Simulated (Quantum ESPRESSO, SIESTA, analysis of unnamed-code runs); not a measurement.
# Al_As in AlAs (F-43m): levels and formation energies (SIESTA), part 2 of 3

Question: at which Fermi levels does Al_As in AlAs (F-43m) change its charge? Model: a cell of 54 host atoms with 1 As taken out and 1 Al put in.

SIESTA 5.4.2; SIESTA numerical-orbital DFT, PBEsol, DZP basis, PseudoDojo 0.4.1 potentials converted to PSML; charged supercells in a uniform background, point-charge correction with alignment at far sites.

So far. Step 2 (Band edges): The gap at this level is 1.52 eV.

**3. Relaxing each charge state**

Level of this step: SIESTA numerical-orbital DFT, PBEsol, DZP basis, PseudoDojo 0.4.1 potentials converted to PSML; relaxation of all atoms of a defect supercell at fixed charge in a uniform background (SIESTA).

Each state starts from the atoms near the defect displaced at random, so that no symmetry of the ideal site is imposed. An odd electron count needs spin polarisation, and the total moment is held fixed to keep the state apart from its neighbours in spin. Charge −1 is shown in full.

Input file defect.fdf:

```
SystemName                      Al14As13
SystemLabel                     defect
NumberOfSpecies                 2
NumberOfAtoms                   54
%block ChemicalSpeciesLabel
  1   13 Al
  2   33 As
%endblock ChemicalSpeciesLabel
LatticeConstant                 1.0 Ang
%block LatticeVectors
     0.007860000     8.549952000     8.549952000
     8.549952000     0.007860000     8.549952000
     8.549952000     8.549952000     0.007860000
%endblock LatticeVectors
AtomicCoordinatesFormat         Fractional
%block AtomicCoordinatesAndAtomicSpecies
     0.000022914     0.000022914     0.000022914  1
     0.083308958     0.083308958     0.083308958  2
     0.000022914     0.000022914     0.333356247  1
     0.083308958     0.083308958     0.416642292  2
     0.000022914     0.000022914     0.666689580  1
     0.083308958     0.083308958     0.749975625  2
     0.000022914     0.333356247     0.000022914  1
     0.083308958     0.416642292     0.083308958  2
     0.000022914     0.333356247     0.333356247  1
     0.087147979     0.412523997     0.415659742  2
     0.000022914     0.333356247     0.666689580  1
     0.081947998     0.420378459     0.751578331  2
     0.000022914     0.666689580     0.000022914  1
     0.083308958     0.749975625     0.083308958  2
     0.000022914     0.666689580     0.333356247  1
     0.083731998     0.754513117     0.413393950  2
     0.000022914     0.666689580     0.666689580  1
     0.083308958     0.749975625     0.749975625  2
     0.333356247     0.000022914     0.000022914  1
     0.416642292     0.083308958     0.083308958  2
     0.333356247     0.000022914     0.333356247  1
     0.414350441     0.088051403     0.416738348  2
     0.333356247     0.000022914     0.666689580  1
     0.416248363     0.084382627     0.753676317  2
     0.333356247     0.333356247     0.000022914  1
     0.418911864     0.418266052     0.078288967  2
     0.336174765     0.331228648     0.329730484  1
     0.420545453     0.414942002     0.412923465  1
     0.334886082     0.331335011     0.670654886  1
     0.415107254     0.413434373     0.754623830  2
     0.333356247     0.666689580     0.000022914  1
     0.413921398     0.747643869     0.083764163  2
     0.331893615     0.662979853     0.337520424  1
     0.419147149     0.749397457     0.412089250  2
     0.333356247     0.666689580     0.666689580  1
     0.416642292     0.749975625     0.749975625  2
     0.666689580     0.000022914     0.000022914  1
     0.749975625     0.083308958     0.083308958  2
     0.666689580     0.000022914     0.333356247  1
     0.745987333     0.081864042     0.420223519  2
     0.666689580     0.000022914     0.666689580  1
     0.749975625     0.083308958     0.749975625  2
     0.666689580     0.333356247     0.000022914  1
     0.746076344     0.416661275     0.087649942  2
     0.671342014     0.333449587     0.330165449  1
     0.752862589     0.417453571     0.411757920  2
     0.666689580     0.333356247     0.666689580  1
     0.749975625     0.416642292     0.749975625  2
     0.666689580     0.666689580     0.000022914  1
     0.749975625     0.749975625     0.083308958  2
     0.666689580     0.666689580     0.333356247  1
     0.749975625     0.749975625     0.416642292  2
     0.666689580     0.666689580     0.666689580  1
     0.749975625     0.749975625     0.749975625  2
%endblock AtomicCoordinatesAndAtomicSpecies
%block kgrid.MonkhorstPack
    2   0   0  0.50
    0   2   0  0.50
    0   0   2  0.50
%endblock kgrid.MonkhorstPack
XC.Functional                   GGA
XC.Authors                      PBEsol
PAO.BasisSize                   DZP
PAO.EnergyShift                 0.005 Ry
Mesh.Cutoff                     300 Ry
NetCharge                       -1.0
Spin                            polarized
%block DM.InitSpin
    27   0.200
    28   0.200
    29   0.200
    33   0.200
    45   0.200
%endblock DM.InitSpin
Spin.Fix                        true
Spin.Total                      1.0
OccupationFunction              FD
ElectronicTemperature           0.01 eV
MaxSCFIterations                150
SCF.MustConverge                true
SCF.Mixer.Method                Pulay
SCF.Mixer.Weight                0.1
SCF.Mixer.History               10
SCF.DM.Tolerance                3.0e-4
SCF.H.Tolerance                 3.0e-3 eV
WriteForces                     true
Charge.Mulliken                 end
SaveRho                         true
SaveElectrostaticPotential      true
Charge.Hirshfeld                end
Charge.Voronoi                  end
MD.TypeOfRun                    Broyden
MD.Steps                        90
MD.MaxForceTol                  0.04 eV/Ang
MD.MaxDispl                     0.15 Ang
WriteCoorStep                   true
AtomCoorFormatOut               Fractional
```

On the command line:

```console
> OMP_NUM_THREADS=1 siesta defect.fdf > defect.out
```

The program printed:

```text
Version         : 5.4.2

                           ***********************
                           *  WELCOME TO SIESTA  *
                           ***********************

[...]
reinit: Reading from file defect.fdf

reinit: -----------------------------------------------------------------------
reinit: System Name: Al14As13
reinit: -----------------------------------------------------------------------
reinit: System Label: defect
reinit: -----------------------------------------------------------------------

[...]
initatom: Reading input for the pseudopotentials and atomic orbitals ----------
Species number:   1 Atomic number:   13 Label: Al
Species number:   2 Atomic number:   33 Label: As

[... pseudopotential checks and orbital generation ...]

prinput: Basis input

PAO.BasisType split

%block ChemicalSpeciesLabel
    1   13 Al                      # Species index, atomic number, species label
    2   33 As                      # Species index, atomic number, species label
%endblock ChemicalSpeciesLabel

%block PAO.Basis                 # Define Basis set
# WARNING: This information might be incomplete!
Al                    2                    # Species label, number of l-shells
 n=3   0   2                         # n, l, Nzeta
   6.641      4.635
   1.000      1.000
 n=3   1   2 P   1                   # n, l, Nzeta, Polarization, NzetaPol
   8.738      6.223
   1.000      1.000
As                    4                    # Species label, number of l-shells
 n=4   0   2                         # n, l, Nzeta
   5.233      3.543
   1.000      1.000
 n=4   1   2                         # n, l, Nzeta
   6.885      4.743
   1.000      1.000
 n=3   2   1                         # n, l, Nzeta
   2.743
   1.000
 n=4   2   1                         # n, l, Nzeta
   6.885
   1.000
%endblock PAO.Basis

prinput: ----------------------------------------------------------------------

coor:   Atomic-coordinates input format  =     Fractional

[...]
siesta: System type = bulk

initatomlists: Number of atoms, orbitals, and projectors:     54   832   972

[... echo of the settings ...]

siesta: k-grid: Number of k-points = 4
siesta: k-points from Monkhorst-Pack grid
siesta: k-cutoff (effective) =    12.080 Ang
siesta: k-point supercell and displacements
siesta: k-grid:     2     0     0      0.500
siesta: k-grid:     0     2     0      0.500
siesta: k-grid:     0     0     2      0.500

diag: Algorithm                                     = D&C
diag: Absolute tolerance                            =  0.100E-15
diag: Orthogonalization factor                      =  0.100E-05

superc: Internal auxiliary supercell:     3 x     3 x     3  =      27
superc: Number of atoms, orbitals, and projectors:   1458  22464  26244

                     ====================================
                        Begin Broyden opt. move =      0
                     ====================================

[...]
superc: Internal auxiliary supercell:     3 x     3 x     3  =      27
superc: Number of atoms, orbitals, and projectors:   1458  22464  26244

outcell: Unit cell vectors (Ang):
        0.007860    8.549952    8.549952
        8.549952    0.007860    8.549952
        8.549952    8.549952    0.007860

outcell: Cell vector modules (Ang)   :   12.091461   12.091461   12.091461
outcell: Cell angles (23,13,12) (deg):     59.9392     59.9392     59.9392
outcell: Cell volume (Ang**3)        :   1248.3080
[...]
Initializing Density Matrix...

[...]
DM filled with atomic data (user-defined):
Note: For starting DM, Qtot, Tr[D*S] =        475.00000000        474.00000000

InitMesh: MESH = 108 x 108 x 108 = 1259712
InitMesh: Mesh cutoff (required, used) =   300.000   330.434 Ry

[...]
iscf     Eharris(eV)        E_KS(eV)     FreeEng(eV)     dDmax     Ef_up Ef_dn(eV) dHmax(eV)
   scf:    1   -76653.368836   -76717.336086   -76717.338159  0.915951 -5.020999 -5.357785  6.363363
[...]
scf:    2   -76473.561266   -76640.565389   -76640.574590  0.084137 -3.304019 -3.368695 30.594012
[...]
scf:    3   -76722.768605   -76719.558980   -76719.561510  0.090915 -4.651952 -4.951641  2.494232
[...]
scf:    4   -76720.178068   -76719.959518   -76719.962476  0.009376 -4.433282 -4.703528  0.532532
[...]
scf:    5   -76720.100601   -76720.047076   -76720.049791  0.007263 -4.337047 -4.566860  0.301573
[...]
scf:    6   -76720.064322   -76720.057027   -76720.059681  0.001928 -4.345404 -4.559551  0.250319
[...]
scf:    7   -76720.063019   -76720.061366   -76720.063982  0.003403 -4.356189 -4.542398  0.133950
[...]
scf:    8   -76720.065965   -76720.064222   -76720.066555  0.001922 -4.352177 -4.521769  0.038536
[...]
scf:    9   -76720.064555   -76720.064476   -76720.066805  0.000371 -4.351841 -4.517979  0.038495
[...]
scf:   10   -76720.064719   -76720.064628   -76720.066946  0.000171 -4.355820 -4.521327  0.009765
[...]
spin moment: {S} , |S| = {        0.0        0.0    1.00000 }     1.00000

SCF Convergence by DM+H criterion
max |DM_out - DM_in|         :     0.0000541227
max |H_out - H_in|      (eV) :     0.0022551113
SCF cycle converged after 13 iterations

Using DM_out to compute the final energy and forces

siesta: E_KS(eV) =           -76720.0648

[...]
Re-using DM from previous geometries...
Number of DMs in history: 1
 DM extrapolation coefficients:
1   1.00000
New DM after history re-use:

[...]
iscf     Eharris(eV)        E_KS(eV)     FreeEng(eV)     dDmax     Ef_up Ef_dn(eV) dHmax(eV)
   scf:    1   -76720.298773   -76720.310069   -76720.312564  0.036172 -4.392189 -4.552959  0.050888
[...]
scf:    2   -76720.279428   -76720.300830   -76720.303762  0.001732 -4.371216 -4.535868  0.186984
[...]
scf:    3   -76720.313139   -76720.310722   -76720.313298  0.001374 -4.387467 -4.549178  0.002345
[...]
scf:    4   -76720.310750   -76720.310737   -76720.313303  0.000027 -4.387342 -4.549050  0.000991
     spin moment: {S} , |S| = {        0.0        0.0    1.00000 }     1.00000

SCF Convergence by DM+H criterion
[...]
SCF cycle converged after 4 iterations

[...]
siesta: E_KS(eV) =           -76720.3107

siesta: Atomic forces (eV/Ang):
     1    0.000462    0.000007   -0.003056
     2   -0.008388    0.000298    0.002150
     3   -0.015854    0.012542   -0.005974
     4    0.005459   -0.001239   -0.005509
     5    0.002500   -0.000963   -0.001085
     6   -0.002541    0.001079   -0.006145
     7   -0.003860   -0.003837   -0.001083
     8   -0.005246   -0.004941    0.002504
     9   -0.007942   -0.011167   -0.005089
    10    0.001132   -0.018403   -0.004045
[...]
50    0.001876    0.007079   -0.000541
    51   -0.003761    0.002990   -0.001041
    52    0.004597   -0.006504   -0.004541
    53   -0.001722    0.000257    0.004206
    54    0.001931   -0.003399   -0.001223
   Tot   -0.002272   -0.000973   -0.008274
   Max    0.027655
   Res    0.009380    sqrt( Sum f_i^2 / 3N )
   Max    0.027655    constrained

Stress tensor Voigt[x,y,z,yz,xz,xy] (kbar):       -5.38       -5.29       -4.05       -1.75       -1.57       -0.82
[...]
outcoor: Relaxed atomic coordinates (fractional):
    0.00007686    0.00003031    0.00019025   1       1  Al
    0.08296396    0.08385404    0.08358358   2       2  As
   -0.00108571    0.00027123    0.33391479   1       3  Al
    0.08373887    0.08344753    0.41588027   2       4  As
    0.00047613    0.00037098    0.66605679   1       5  Al
    0.08354884    0.08374126    0.74987876   2       6  As
   -0.00066148    0.33426521   -0.00049112   1       7  Al
    0.08342184    0.41599336    0.08363827   2       8  As
    0.00029769    0.33385180    0.33418138   1       9  Al
    0.08358091    0.41548260    0.41553095   2      10  As
    0.00140219    0.33448028    0.66488429   1      11  Al
    0.08290777    0.41718588    0.75064219   2      12  As
    0.00029865    0.66622067   -0.00010081   1      13  Al
    0.08318887    0.74970562    0.08370327   2      14  As
    0.00087996    0.66475151    0.33452857   1      15  Al
    0.08155928    0.75235013    0.41600202   2      16  As
    0.00019658    0.66712773    0.66561982   1      17  Al
    0.08394225    0.74998049    0.74952279   2      18  As
    0.33334595   -0.00127289    0.00118345   1      19  Al
    0.41594344    0.08306894    0.08418106   2      20  As
[...]
0.67043163    0.33156308    0.33455423   1      45  Al
    0.75320714    0.41643473    0.41594716   2      46  As
    0.66646354    0.33443641    0.66547506   1      47  Al
    0.75096988    0.41628005    0.74936447   2      48  As
    0.66542917    0.66642217    0.00069777   1      49  Al
    0.74987765    0.75003618    0.08311592   2      50  As
    0.66629886    0.66611482    0.33391050   1      51  Al
    0.75045756    0.74988252    0.41620744   2      52  As
    0.66659876    0.66662957    0.66652720   1      53  Al
    0.74981625    0.74988264    0.75043688   2      54  As

[...]
siesta: Final energy (eV):
siesta:  Band Struct. =  -12501.902059
siesta:       Kinetic =   54520.759569
siesta:       Hartree =   27212.321942
[...]
siesta:         Exch. =  -16425.115538
siesta:         Corr. =   -1043.306485
[...]
siesta:   Exch.-corr. =  -17468.422023
siesta:  Ion-electron = -109306.399933
siesta:       Ion-ion =  -31678.570291
[...]
siesta:         Total =  -76720.310737
siesta:      Fermi_up =      -4.387342
siesta:      Fermi_dn =      -4.549050

siesta: Stress tensor (static) (eV/Ang**3):
siesta:    -0.003360   -0.000509   -0.000982
siesta:    -0.000509   -0.003301   -0.001093
siesta:    -0.000982   -0.001093   -0.002525

siesta: Cell volume =       1248.307959 Ang**3

siesta: Pressure (static):
siesta:                Solid            Molecule  Units
siesta:           0.00003335          0.00003064  Ry/Bohr**3
siesta:           0.00306184          0.00281320  eV/Ang**3
siesta:           4.90560342          4.50724260  kBar

[...]
mulliken: Qtot =      238.000

[...]
mulliken: Qtot =      237.000

Mulliken Atomic Populations:
Atom #   charge [q] valence [e]      Sz [e]  Species
     1    -0.485402    3.485402   -0.000463  Al
     2     0.439616   14.560384    0.000380  As
     3    -0.483422    3.483422    0.013080  Al
     4     0.437692   14.562308    0.000820  As
     5    -0.484807    3.484807    0.000068  Al
     6     0.439504   14.560496   -0.000396  As
     7    -0.482904    3.482904    0.018965  Al
     8     0.438056   14.561944    0.000603  As
     9    -0.481424    3.481424    0.006361  Al
    10     0.451697   14.548303    0.005334  As
    11    -0.475749    3.475749   -0.000092  Al
    12     0.441748   14.558252    0.040020  As
    13    -0.485443    3.485443   -0.000026  Al
    14     0.439078   14.560922   -0.000200  As
    15    -0.473159    3.473159   -0.000221  Al
    16     0.447086   14.552914    0.024723  As
    17    -0.471097    3.471097   -0.000931  Al
    18     0.440284   14.559716   -0.000150  As
    19    -0.483980    3.483980    0.019706  Al
    20     0.438182   14.561818    0.000631  As
[...]
45    -0.341797    3.341797    0.107519  Al
    46     0.455399   14.544601    0.007749  As
    47    -0.468089    3.468089   -0.000884  Al
    48     0.448690   14.551310    0.001740  As
    49    -0.476467    3.476467   -0.000518  Al
    50     0.440035   14.559965   -0.000394  As
    51    -0.471462    3.471462   -0.000301  Al
    52     0.448560   14.551440    0.001702  As
    53    -0.478647    3.478647   -0.000068  Al
    54     0.451124   14.548876    0.002172  As
 Total    -1.000000                1.000000

[...]
Job completed
```

The steps and moves of this run count from the displaced start.

The steps of the relaxation:

```csv
step,energy less that of the first step (eV),largest force (eV/Å)
0,0.0000,0.9816
1,-0.1275,0.6333
2,-0.2301,0.1482
3,-0.2367,0.1050
4,-0.2422,0.0648
5,-0.2445,0.0414
6,-0.2459,0.0318
```

The atoms that moved most (Å):

```csv
atom,dx,dy,dz,length
As22,-0.056,0.004,-0.038,0.068
As44,-0.042,-0.002,0.037,0.056
As40,-0.031,0.018,0.039,0.053
As34,0.050,0.011,-0.003,0.052
As46,0.027,0.039,-0.006,0.048
Al45,0.021,0.030,-0.024,0.044
As30,0.008,-0.004,0.042,0.043
As32,0.021,0.016,0.033,0.042
```

Neighbours of Al28 at the end:

```csv
atom,distance (Å)
Al27,2.449
Al45,2.495
Al33,2.500
Al29,2.508
As22,4.008
As44,4.017
As40,4.021
As10,4.022
As32,4.032
As24,4.034
As26,4.042
As12,4.050
As16,4.078
```

Energies on the run's own zero. States near gap, by row:

```csv
spin,k,band,energy (eV),filled by count
up,0,234,-5.686,1
up,0,235,-5.685,1
up,0,236,-4.983,1
up,0,237,-4.687,1
up,0,238,-4.666,1
up,0,239,-3.382,0
up,0,240,-3.378,0
up,0,241,-3.374,0
up,0,242,-3.177,0
up,1,234,-5.97,1
up,1,235,-5.782,1
up,1,236,-5.396,1
up,1,237,-4.846,1
up,1,238,-4.801,1
up,1,239,-3.68,0
up,1,240,-2.973,0
up,1,241,-2.969,0
up,1,242,-2.795,0
down,0,233,-5.986,1
down,0,234,-5.67,1
down,0,235,-5.668,1
down,0,236,-4.894,1
down,0,237,-4.429,1
down,0,238,-4.38,0
down,0,239,-3.373,0
down,0,240,-3.37,0
down,0,241,-3.365,0
down,1,233,-6,1
down,1,234,-5.96,1
down,1,235,-5.766,1
down,1,236,-5.162,1
down,1,237,-4.745,1
down,1,238,-4.52,0
down,1,239,-3.67,0
down,1,240,-2.965,0
down,1,241,-2.957,0
```

Spin density in the ac plane at fractional y = 0.417, through the centre, with atoms of As and Al within 0.45 Å of it.

Values in units of 1e-2 e/Å³, 13 rows by 16 columns, each cell a mean:
```
 0.1  0.0  0.0  0.0  0.0  0.1  0.1  0.1  0.0  0.0  0.0  0.0  0.2  0.4  0.2  0.1
 0.7  0.2  0.0  0.0  0.0  0.2  0.2  0.1  0.0  0.0  0.0  0.0  0.0  0.0  0.0  0.4
 0.9  0.1  0.1  0.1  0.0  0.0  0.1  0.1  0.0  0.0  0.0  0.0  0.0  0.0  0.0  0.4
 0.1  0.3  1.0  0.3  0.0  0.0  0.1  0.1  0.0  0.0  0.0  0.0  0.0  0.0  0.0  0.0
 0.0  0.2  0.6  0.2  0.4  0.6  0.2  0.1  0.1  0.0  0.0  0.0  0.0  0.0  0.0  0.0
 0.0  0.0  0.0  0.2  1.8  3.5  1.8  0.2  0.0  0.0  0.0  0.0  0.0  0.0  0.0  0.0
 0.1  0.0  0.0  0.2  1.2  3.1  2.2  0.4  0.1  0.0  0.1  0.1  0.0  0.1  0.0  0.1
 0.1  0.0  0.1  0.1  0.2  0.7  0.4  0.9  1.8  0.9  0.1  0.2  0.0  0.2  0.2  0.1
 0.0  0.0  0.1  0.1  0.0 -0.1  0.2  1.7  3.6  2.7  0.5  0.0  0.0  0.1  0.2  0.1
 0.0  0.0  0.0  0.0  0.0  0.0  0.0  0.4  1.1  1.2  0.3  0.0  0.1  0.0  0.0  0.0
 0.0  0.0  0.0  0.0  0.0  0.1  0.1  0.0  0.1  0.1  0.4  0.7  0.3  0.0  0.0  0.0
 0.0  0.0  0.0  0.0  0.0  0.1  0.1  0.0  0.0  0.0  0.4  0.7  0.1  0.1  0.0  0.0
 0.0  0.0  0.0  0.0  0.0  0.0  0.1  0.1  0.0  0.0  0.0  0.1  0.5  0.9  0.4  0.0
```
Columns run along a (12.1 Å), rows up along c (12.1 Å). Atoms in or near the plane, at fractional coordinates: As at (0.08, 0.08), As at (0.08, 0.42), As at (0.08, 0.75), As at (0.42, 0.08), Al at (0.42, 0.41), As at (0.42, 0.75), As at (0.75, 0.08), As at (0.75, 0.42), As at (0.75, 0.75).

[end of part 2 of 3]

[Logs are printed without paths, hosts, clocks, repeated set-up lines and the standing remarks that a program may print on its own settings, such as how far it seeks lower states.]

[Hosts, paths, dates, database ids (printed as entryN), source tags and the programs' standing remarks are cut or masked in the printed files.]

[For some hosts the program warned that the k-mesh of the response run may be too coarse for force constants and the static dielectric constant; such warnings are not shown here.]

[Charge tables in the logs are Mulliken or Hirshfeld populations, whose sizes and signs can differ; where basis functions stand at a vacancy, SIESTA counts their charge against the missing atom's valence.]

[In relaxation paths of CP2K, step 0 can be the structure after the first move, since the trajectory file begins there, and the last row can be the final structure solved once more.]

[This study's Quantum ESPRESSO runs used version 7.5.]
